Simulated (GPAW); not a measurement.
# S K ELNES/XANES of HfS2 (P-3m1) from DFT

What does one-electron theory with a core hole give for the S K edge of HfS2 (P-3m1)?

Method: X-ray absorption from dipole matrix elements to empty bands, plane-wave PAW PBE, without spin-orbit coupling, in GPAW 26.7.0.

**1. Set-up**

Symmetry: P-3m1, No. 164, trigonal system. The conventional cell has a = 3.640 Å, b = 3.640 Å, c = 6.056 Å, α = 90.00°, β = 90.00°, γ = 120.00°. Nearest to Hf lie 6 S at 2.54 Å. Nearest to S lie 3 Hf at 2.54 Å. Farther neighbours and most contacts between anions are not listed.

**2. Ground state of the crystal**

A plain self-consistent run shows whether there is a gap, which decides the set-up of the core-hole run.

The input, scf.py:

```python
import numpy as np
from ase import Atoms
from ase.parallel import parprint, paropen
from gpaw import GPAW, PW, FermiDirac, Mixer, MixerDif, setup_paths
from gpaw.test import gen
setup_paths.insert(0, '.')
gen('S', name='nch1s', xcname='PBE', corehole=(1, 0, 0), write_xml=True)
from gpaw.mpi import world
world.barrier()

atoms = Atoms('HfS2',
    cell=[[3.63966418, 0, 0],
     [-1.81983209, 3.15204164, 0],
     [0, 0, 6.05556247]],
    scaled_positions=[[0, 0, 0],
     [0.33333333, 0.66666667, 0.23604795],
     [0.66666667, 0.33333333, 0.76395205]],
    pbc=True)
atoms.calc = calc = GPAW(legacy_gpaw=True, mode=PW(430), xc='PBE', setups={1: 'nch1s'},
    kpts={'size': (8, 8, 4), 'gamma': True}, occupations=FermiDirac(0.05),
    charge=0, mixer=Mixer(0.1, 5, 50), maxiter=150,
    convergence={'density': 0.0001}, txt='scf.txt')
energy = atoms.get_potential_energy() + calc.get_reference_energy()
ef = calc.get_fermi_level()
out = dict(energy=energy, fermi=ef, forces=atoms.get_forces().tolist())
parprint(f'all-electron energy {energy:.4f} eV, Fermi level {ef:.4f} eV')
ev = np.array([[calc.get_eigenvalues(k, s) for k in range(len(calc.get_ibz_k_points()))] for s in range(calc.get_number_of_spins())])
out['homo'], out['lumo'], out['counts'] = ev[ev < ef].max(), ev[ev > ef].min(), sorted(set((ev < ef).sum((0, 2)).tolist()))
out['filled'] = (ev[:, 0] < ef).sum(1).tolist()
import json
with paropen('out.json', 'w') as f:
    json.dump(out, f)
```

Command:

```console
$ OMP_NUM_THREADS=1 mpirun -n 4 gpaw python scf.py
```

Numbers of over 12 decimals in the logs are rounded to 6 here.

The log of the run:

```text
Input parameters:
  convergence: {density: 0.0001}
  kpts: {gamma: True,
         size: (8, 8, 4)}
  maxiter: 150
  mixer: {backend: pulay,
          beta: 0.1,
          method: separate,
          nmaxold: 5,
          weight: 50}
  mode: {ecut: 430.0,
         name: pw}
  occupations: {fixmagmom: False,
                name: fermi-dirac,
                width: 0.05}
  setups: {1: nch1s}
  xc: PBE

Initialize ...

[... PAW data sets ...]

Reference energy: -431601.355372  # eV

Spin-paired calculation

[... convergence settings ...]
Symmetries present (total): 6
  [... symmetry matrices ...]

256 k-points: 8 x 8 x 4 Monkhorst-Pack grid + [1/16,1/16,1/8]
35 k-points in the irreducible part of the Brillouin zone
       k-points in crystal coordinates                weights
   0:     0.00000000    0.00000000    0.00000000          1/256
   1:     0.00000000    0.00000000    0.25000000          2/256
   2:     0.00000000    0.00000000    0.50000000          1/256
   3:     0.12500000    0.00000000   -0.25000000          6/256
   4:     0.12500000    0.00000000    0.00000000          6/256
   5:     0.12500000    0.00000000    0.25000000          6/256
   6:     0.12500000    0.00000000    0.50000000          6/256
   7:     0.25000000   -0.12500000    0.00000000          6/256
   8:     0.25000000   -0.12500000    0.25000000         12/256
   9:     0.25000000   -0.12500000    0.50000000          6/256
          ...
  34:     0.50000000    0.50000000    0.50000000          3/256

Wave functions: Plane wave expansion
  Cutoff energy: 430.000 eV
  Number of coefficients (min, max): 1395, 1422
  Pulay-stress correction: 0.000000 eV/Ang^3 (de/decut=0.000000)
  Using FFTW library
  Wavefunction extrapolation:
    Improved wavefunction reuse through dual PAW basis

Occupation numbers: Fermi-Dirac:
  width: 0.0500  # eV

Eigensolver
   Davidson(niter=2)

Densities:
  Coarse grid: 18*18*30 grid
  Fine grid: 36*36*60 grid
  Total Charge: 0.000000

Density mixing:
  Method: separate
  Backend: pulay
  Linear mixing parameter: 0.1
  old densities: 5
  Width of damping distribution: 1.1
  Damping of long wavelength oscillations: 50

[... Hamiltonian set-up ...]
Number of atoms: 3
Number of atomic orbitals: 21
Number of bands in calculation: 19
Number of valence electrons: 24
Bands to converge: occupied

... initialized

Initializing position-dependent things.

Density initialized from atomic densities
Creating initial wave functions:
  19 bands from LCAO basis set

            S

        S

       Hf

Atomic positions and initial magnetic moments

Positions:
   0 Hf     0.000000    0.000000    0.000000    ( 0.0000,  0.0000,  0.0000)
   1 S     -0.000000    2.101361    1.429403    ( 0.0000,  0.0000,  0.0000)
   2 S      1.819832    1.050681    4.626159    ( 0.0000,  0.0000,  0.0000)

Unit cell:
           periodic     x           y           z      points  spacing
  1. axis:    yes    3.639664    0.000000    0.000000    18     0.1751
  2. axis:    yes   -1.819832    3.152042    0.000000    18     0.1751
  3. axis:    yes    0.000000    0.000000    6.055562    30     0.2019

  Lengths:   3.639664   3.639664   6.055562
  Angles:   90.000000  90.000000 120.000000

Effective grid spacing dv^(1/3) = 0.1926

iter:   1   -21.191675
iter:   2   -20.862903   -1.17  -1.05
iter:   3   -20.433055   -1.47  -1.13
iter:   4   -20.397639   -2.08  -1.38
iter:   5   -20.474548   -1.55  -1.53
iter:   6   -20.415450   -2.56  -1.74
iter:   7   -20.408011   -2.83  -2.18
iter:   8   -20.407008c  -3.51  -2.63
iter:   9   -20.407447c  -3.73  -2.86
iter:  10   -20.406852c  -4.18  -2.77
iter:  11   -20.406856c  -5.27  -3.63
iter:  12   -20.406867c  -5.79  -3.68
iter:  13   -20.406860c  -6.53  -3.65
iter:  14   -20.406858c  -5.93  -3.85
iter:  15   -20.406858c  -6.67  -4.03c
iter:  16   -20.406858c  -6.81  -4.23c
iter:  17   -20.406858c  -7.57c -4.48c

Converged after 17 iterations.

Dipole moment: (-0.000000, 0.000000, -0.000000) |e|*Ang

Energy contributions relative to reference atoms: (reference = -431601.355372)

Kinetic:        +22.171729
Potential:      -24.460043
External:        +0.000000
XC:             -17.801671
Entropy (-ST):   -0.000000
Local:           -0.316873
SIC:             +0.000000
--------------------------
Free energy:    -20.406858
Extrapolated:   -20.406858

Showing only first 2 kpts
 Kpt  Band  Eigenvalues  Occupancy
  0    10      4.77605    2.00000
  0    11      4.77605    2.00000
  0    12      6.83765    0.00000
  0    13      6.83768    0.00000

  1    10      4.73151    2.00000
  1    11      4.73151    2.00000
  1    12      6.82290    0.00000
  1    13      6.82293    0.00000

Fermi level: 5.42272

Gap: 1.192 eV
Transition (v -> c):
  (s=0, k=4, n=11, [0.12, 0.00, 0.00]) -> (s=0, k=34, n=12, [0.50, 0.50, 0.50])
Direct/indirect transitions are different
Direct gap: 1.953 eV
Transition at: (s=0, k=10, n=11, [0.25, 0.00, -0.25])

Forces in eV/Ang:
  0 Hf   -0.00000    0.00000   -0.00000
  1 S    -0.00000    0.00000    0.24422
  2 S     0.00000    0.00000   -0.24422
Scalar-relativistic atomic PBE calculation for S (Sulfur, Z=16)
Core hole in 1s state (1s occupation: 2.0)
450 radial gridpoints.
|------------------------------------------------|
|------------------------------------------------|
[... the atom generator's iteration count ...]

Energy contributions:
-------------------------
Kinetic:     +400.475044
XC:           -25.464799
Potential:   -774.020431
-------------------------
Total:       -399.010186

state      eigenvalue         ekin         rmax
-----------------------------------------------
1s^2.0 :   -88.400017   122.217219        0.063
2s^2.0 :    -7.779192    18.562705        0.388
2p^6.0 :    -5.751522    17.633089        0.326
3s^2.0 :    -0.634076     2.729428        1.412
3p^4.0 :    -0.257545     1.914451        1.605
-----------------------------------------------
(units: Bohr and Hartree)

Generating PAW setup
Kinetic energy of the core from tauc = 388.453022
Cutoffs:
rc(s)=1.840
rc(p)=1.850
rc(d)=1.700
rc(vbar)=1.720
rc(comp)=1.430
rc(nct)=1.850

Kinetic energy of the core states: 387.358382
Charge: 0.0
Core electrons: 10.0
Valence electrons: 6.0
Pseudo-core charge: 0.058697
Shape function alpha=4.890
Pseudo-electron charge 6.443685
state    eigenvalue         norm
--------------------------------
3s(2) :    -0.634076     1.192540
*s    :     0.365924
3p(4) :    -0.257545     0.999977
*p    :     0.742455
*d    :     0.000000
--------------------------------

Diagonalizing with gridspacing h=0.050

state   all-electron     PAW
-------------------------------
3s:      -0.634076    -0.634693
3p:      -0.257545    -0.257957
*d:                    0.042231
*f:                    0.074234
-------------------------------
all-electron energy -431621.7622 eV, Fermi level 5.4227 eV
```

Elapsed: 17 s, on 4 MPI ranks of Intel Xeon Platinum 8259CL at 2.50GHz (Skylake/Cascade Lake), shared host; peak memory 0.18 GiB.

The mesh shows a gap of 1.19 eV, so the hole is first treated in a charged cell, without the excited electron.

**3. Spectrum without a core hole, S atom 2**

This cheap baseline ignores the attraction of the hole: it shows the absorber's empty states as they are in the ground state. The data set with a hole of occupation 0 only carries the core orbital.

The absorber has 3 Hf at 2.54 Å (pyramidal, site symmetry 3m).

The input, xas.py:

```python
import numpy as np
from ase import Atoms
from ase.parallel import parprint, paropen
from gpaw import GPAW, PW, FermiDirac, Mixer, MixerDif, setup_paths
from gpaw.test import gen
setup_paths.insert(0, '.')
gen('S', name='nch1s', xcname='PBE', corehole=(1, 0, 0), write_xml=True)
from gpaw.mpi import world
world.barrier()

atoms = Atoms('HfS2',
    cell=[[3.63966418, 0, 0],
     [-1.81983209, 3.15204164, 0],
     [0, 0, 6.05556247]],
    scaled_positions=[[0, 0, 0],
     [0.33333333, 0.66666667, 0.23604795],
     [0.66666667, 0.33333333, 0.76395205]],
    pbc=True)
atoms.calc = calc = GPAW(legacy_gpaw=True, mode=PW(430), xc='PBE', setups={1: 'nch1s'},
    kpts={'size': (8, 8, 4), 'gamma': True}, occupations=FermiDirac(0.02),
    charge=0, mixer=Mixer(0.1, 5, 50), maxiter=150,
    convergence={'density': 0.0001}, txt='scf.txt')
energy = atoms.get_potential_energy() + calc.get_reference_energy()
ef = calc.get_fermi_level()
out = dict(energy=energy, fermi=ef, forces=atoms.get_forces().tolist())
parprint(f'all-electron energy {energy:.4f} eV, Fermi level {ef:.4f} eV')
ev = np.array([[calc.get_eigenvalues(k, s) for k in range(len(calc.get_ibz_k_points()))] for s in range(calc.get_number_of_spins())])
out['homo'], out['lumo'], out['counts'] = ev[ev < ef].max(), ev[ev > ef].min(), sorted(set((ev < ef).sum((0, 2)).tolist()))
out['filled'] = (ev[:, 0] < ef).sum(1).tolist()

from ase.units import Ha
from gpaw.xas import dipole_matrix_elements
nb = int(calc.get_number_of_electrons() / 2) + 50
top, nb = nb, nb + 8 + nb // 12
nscf = calc.fixed_density(kpts={'size': (6, 6, 3), 'gamma': True}, nbands=nb,
    convergence={'bands': top, 'eigenstates': 1e-5}, maxiter=60, txt='nscf.txt')
cell = atoms.cell.array
ops = [cell.T @ U.T @ np.linalg.inv(cell.T) for U in nscf.wfs.kd.symmetry.op_scc]
filled = [12]  # bands filled in the ground state, by spin
E = np.arange(-25, 34, 0.1)
fwhm = np.interp(E, [4, 25], [0.9, 3.5])
Y, X, zero, highest = 0, 0, 1e9, 1e9
for spin in range(nscf.get_number_of_spins()):
    wfs = nscf.wfs
    A = dipole_matrix_elements(wfs.setups[1])
    eps = np.zeros((wfs.kd.nibzkpts, nb))
    d = np.zeros((3, A.shape[1], wfs.kd.nibzkpts, nb), complex)
    for kpt in wfs.kpt_u:
        if kpt.s == spin and 1 in kpt.P_ani:
            eps[kpt.k] = kpt.eps_n * Ha
            d[:, :, kpt.k] = (kpt.weight * wfs.nspins / 2) ** 0.5 * np.inner(A, kpt.P_ani[1])
    world.sum(eps)
    world.sum(d)
    T = np.einsum('amkn,bmkn->abkn', d, d.conj()).real
    T = sum(np.einsum('ai,ijkn,bj->abkn', R, T, R) for R in ops) / len(ops)
    empty = np.ones_like(eps, bool) & (np.arange(nb) >= filled[spin])
    zero, highest = min(zero, eps[empty].min()), min(highest, eps[:, top - 1].min())
    lines = [(eps, T, empty)] if spin == 0 else lines + [(eps, T, empty)]
for eps, T, empty in lines:
    f = np.einsum('aakn->akn', T).reshape(3, -1)
    x = eps.ravel() - zero
    w = np.interp(x, E, fwhm) / 2.35482
    g = np.exp(-0.5 * ((E[:, None] - x) / w) ** 2) / (w * (2 * np.pi) ** 0.5)
    Y = Y + (f * empty.ravel()) @ g.T
    X = X + (f * ~empty.ravel()) @ g.T
out.update(E=E.round(2).tolist(), xas=Y.tolist(), xes=X.tolist(), zero=zero, valid=highest - zero, nk=len(eps), nb=nb)
for i in range(0, len(E), 10):
    parprint(f'{E[i]:7.2f}', *(f'{v:10.3e}' for v in Y[:, i]))
import json
with paropen('out.json', 'w') as f:
    json.dump(out, f)
```

Command:

```console
$ OMP_NUM_THREADS=1 mpirun -n 4 gpaw python xas.py
```

The log of the run:

```text
Input parameters:
  convergence: {density: 0.0001}
  kpts: {gamma: True,
         size: (8, 8, 4)}
  maxiter: 150
  mixer: {backend: pulay,
          beta: 0.1,
          method: separate,
          nmaxold: 5,
          weight: 50}
  mode: {ecut: 430.0,
         name: pw}
  occupations: {fixmagmom: False,
                name: fermi-dirac,
                width: 0.02}
  setups: {1: nch1s}
  xc: PBE

Initialize ...

[...]
*p    :     0.742455
*d    :     0.000000
--------------------------------

Diagonalizing with gridspacing h=0.050

state   all-electron     PAW
-------------------------------
3s:      -0.634076    -0.634693
3p:      -0.257545    -0.257957
*d:                    0.042231
*f:                    0.074234
-------------------------------
all-electron energy -431621.7622 eV, Fermi level 5.3266 eV
[...]
32.00  3.195e-06  3.195e-06  3.203e-06
  33.00  3.657e-06  3.657e-06  3.424e-06
[key lines of the parts left out:]
Converged after 17 iterations.
Dipole moment: (-0.000000, 0.000000, -0.000000) |e|*Ang
Free energy:    -20.406858
Fermi level: 5.32658
```

Elapsed: 28 s, on 4 MPI ranks; peak memory 0.22 GiB; 1.8 min of CPU time.

The S K spectrum, S atom 2, no core hole (energy from the lowest empty level; intensity scaled to a mean of 1 over the first 20 eV; polarised curves are means over the symmetry-equivalent atoms):

```tsv
E (eV)	isotropic	ε ⊥ c	ε ∥ c
-2.00	0.00	0.00	0.00
-1.25	0.00	0.00	0.00
-0.50	0.06	0.01	0.14
0.25	0.36	0.18	0.72
1.00	0.82	0.68	1.10
1.75	0.82	0.84	0.80
2.50	1.04	0.92	1.29
3.25	0.38	0.38	0.36
4.00	1.02	1.32	0.40
4.75	1.35	1.61	0.82
5.50	0.94	0.88	1.06
6.25	1.30	1.17	1.57
7.00	1.31	1.31	1.30
7.75	1.15	1.21	1.02
8.50	1.30	1.27	1.35
9.25	1.50	1.51	1.46
10.00	1.55	1.63	1.41
10.75	1.40	1.43	1.33
11.50	1.09	1.12	1.03
12.25	0.85	0.88	0.81
13.00	0.69	0.69	0.69
13.75	0.69	0.70	0.67
14.50	0.82	0.87	0.73
15.25	0.91	0.97	0.80
16.00	0.93	0.94	0.91
16.75	0.93	0.87	1.05
17.50	0.92	0.82	1.11
18.25	0.91	0.84	1.05
19.00	0.92	0.90	0.95
19.75	0.93	0.95	0.88
20.50	0.92	0.96	0.84
21.25	0.87	0.90	0.83
22.00	0.80	0.79	0.81
22.75	0.73	0.70	0.79
23.50	0.69	0.65	0.75
24.25	0.68	0.66	0.73
25.00	0.71	0.71	0.72
25.75	0.75	0.76	0.72
26.50	0.76	0.78	0.73
27.25	0.76	0.77	0.73
28.00	0.74	0.74	0.73
28.75	0.73	0.72	0.75
29.50	0.76	0.74	0.82
30.25	0.84	0.81	0.91
31.00	0.95	0.92	1.00
31.75	1.06	1.05	1.08
```

Main maxima below 24 eV (height): 1.2 eV (0.85), 2.4 eV (1.08), 4.5 eV (1.44), 6.6 eV (1.40), 9.9 eV (1.56) and 15.9 eV (0.93). A K edge sees empty p states; the first features are S p mixed into the empty d states of the Hf neighbours, and the broad ones above probably into the cations' higher empty bands.

The same matrix elements for filled bands give the S K emission of S atom 2 (ground-state approximation; energy from the lowest empty level, largest value 1):

```tsv
E (eV)	emission
-24.00	0.00
-23.25	0.00
-22.50	0.00
-21.75	0.00
-21.00	0.00
-20.25	0.00
-19.50	0.00
-18.75	0.00
-18.00	0.00
-17.25	0.00
-16.50	0.00
-15.75	0.00
-15.00	0.00
-14.25	0.00
-13.50	0.01
-12.75	0.01
-12.00	0.00
-11.25	0.00
-10.50	0.00
-9.75	0.00
-9.00	0.00
-8.25	0.00
-7.50	0.00
-6.75	0.01
-6.00	0.13
-5.25	0.41
-4.50	0.66
-3.75	0.95
-3.00	0.87
-2.25	0.78
-1.50	0.37
-0.75	0.04
0.00	0.00
0.75	0.00
1.50	0.00
2.25	0.00
3.00	0.00
```

Emission maxima: -3.6 eV (1.00).

**4. Reference energy of the supercell**

The photon energy needs a difference of total energies, so the cell and mesh of the coming hole run are first run without a hole.

scf.py, as its differences from that of step 2:

```diff
@@ -10,12 +10,21 @@
 
-atoms = Atoms('HfS2',
-    cell=[[3.63966418, 0, 0],
-     [-1.81983209, 3.15204164, 0],
-     [0, 0, 6.05556247]],
+atoms = Atoms('Hf4S8',
+    cell=[[-3.63966418, 0, -6.05556247],
+     [3.63966418, 0, -6.05556247],
+     [3.63966418, -6.30408328, 0]],
     scaled_positions=[[0, 0, 0],
-     [0.33333333, 0.66666667, 0.23604795],
-     [0.66666667, 0.33333333, 0.76395205]],
+     [0, 0, 0.5],
+     [0.5, 0.5, 0],
+     [0.5, 0.5, 0.5],
+     [0.71530936, 0.04864269, 0.66666667],
+     [0.71530936, 0.04864269, 0.16666667],
+     [0.21530936, 0.54864269, 0.66666667],
+     [0.21530936, 0.54864269, 0.16666667],
+     [0.28469064, 0.95135731, 0.83333333],
+     [0.28469064, 0.95135731, 0.33333333],
+     [0.78469064, 0.45135731, 0.83333333],
+     [0.78469064, 0.45135731, 0.33333333]],
     pbc=True)
-atoms.calc = calc = GPAW(legacy_gpaw=True, mode=PW(430), xc='PBE', setups={1: 'nch1s'},
-    kpts={'size': (8, 8, 4), 'gamma': True}, occupations=FermiDirac(0.05),
+atoms.calc = calc = GPAW(legacy_gpaw=True, mode=PW(430), xc='PBE', setups={4: 'nch1s'},
+    kpts={'size': (3, 3, 3), 'gamma': True}, occupations=FermiDirac(0.02),
     charge=0, mixer=Mixer(0.1, 5, 50), maxiter=150,
```

Command:

```console
$ OMP_NUM_THREADS=1 mpirun -n 4 gpaw python scf.py
```

The log of the run:

```text
Input parameters:
  convergence: {density: 0.0001}
  kpts: {gamma: True,
         size: (3, 3, 3)}
  maxiter: 150
  mixer: {backend: pulay,
          beta: 0.1,
          method: separate,
          nmaxold: 5,
          weight: 50}
  mode: {ecut: 430.0,
         name: pw}
  occupations: {fixmagmom: False,
                name: fermi-dirac,
                width: 0.02}
  setups: {4: nch1s}
  xc: PBE

Initialize ...

[...]
3s(2) :    -0.634076     1.192540
*s    :     0.365924
3p(4) :    -0.257545     0.999977
*p    :     0.742455
*d    :     0.000000
--------------------------------

Diagonalizing with gridspacing h=0.050

state   all-electron     PAW
-------------------------------
3s:      -0.634076    -0.634693
3p:      -0.257545    -0.257957
*d:                    0.042231
*f:                    0.074234
-------------------------------
all-electron energy -1726487.0137 eV, Fermi level 5.3616 eV
[key lines of the parts left out:]
Converged after 16 iterations.
Dipole moment: (-0.000000, 0.000000, 0.000000) |e|*Ang
Free energy:    -81.593093
Fermi level: 5.36159
```

It took 59 s on 4 MPI ranks; peak memory 0.25 GiB; 3.9 min of CPU time.

Reference energy: -1726487.014 eV with the cores included.

[end of part 1 of 3]

[Banner, clock and machine lines of the logs are left out without a mark of their own.]

[Logs are printed without paths, hosts, clocks, repeated set-up lines and the standing remarks that a program may print on its own settings, such as how far it seeks lower states.]

[Hosts, paths, dates, database ids (printed as entryN), source tags and the programs' standing remarks are cut or masked in the printed files.]

[Lists of maxima count a maximum above −3 eV only where it reaches 4 % of the highest in the window and stands out from its surroundings by 2 % of it (1.5 % where it reaches 55 %); shoulders and weaker maxima are passed over, and of the rest the first, up to two pre-edge ones and the few strongest are named.]
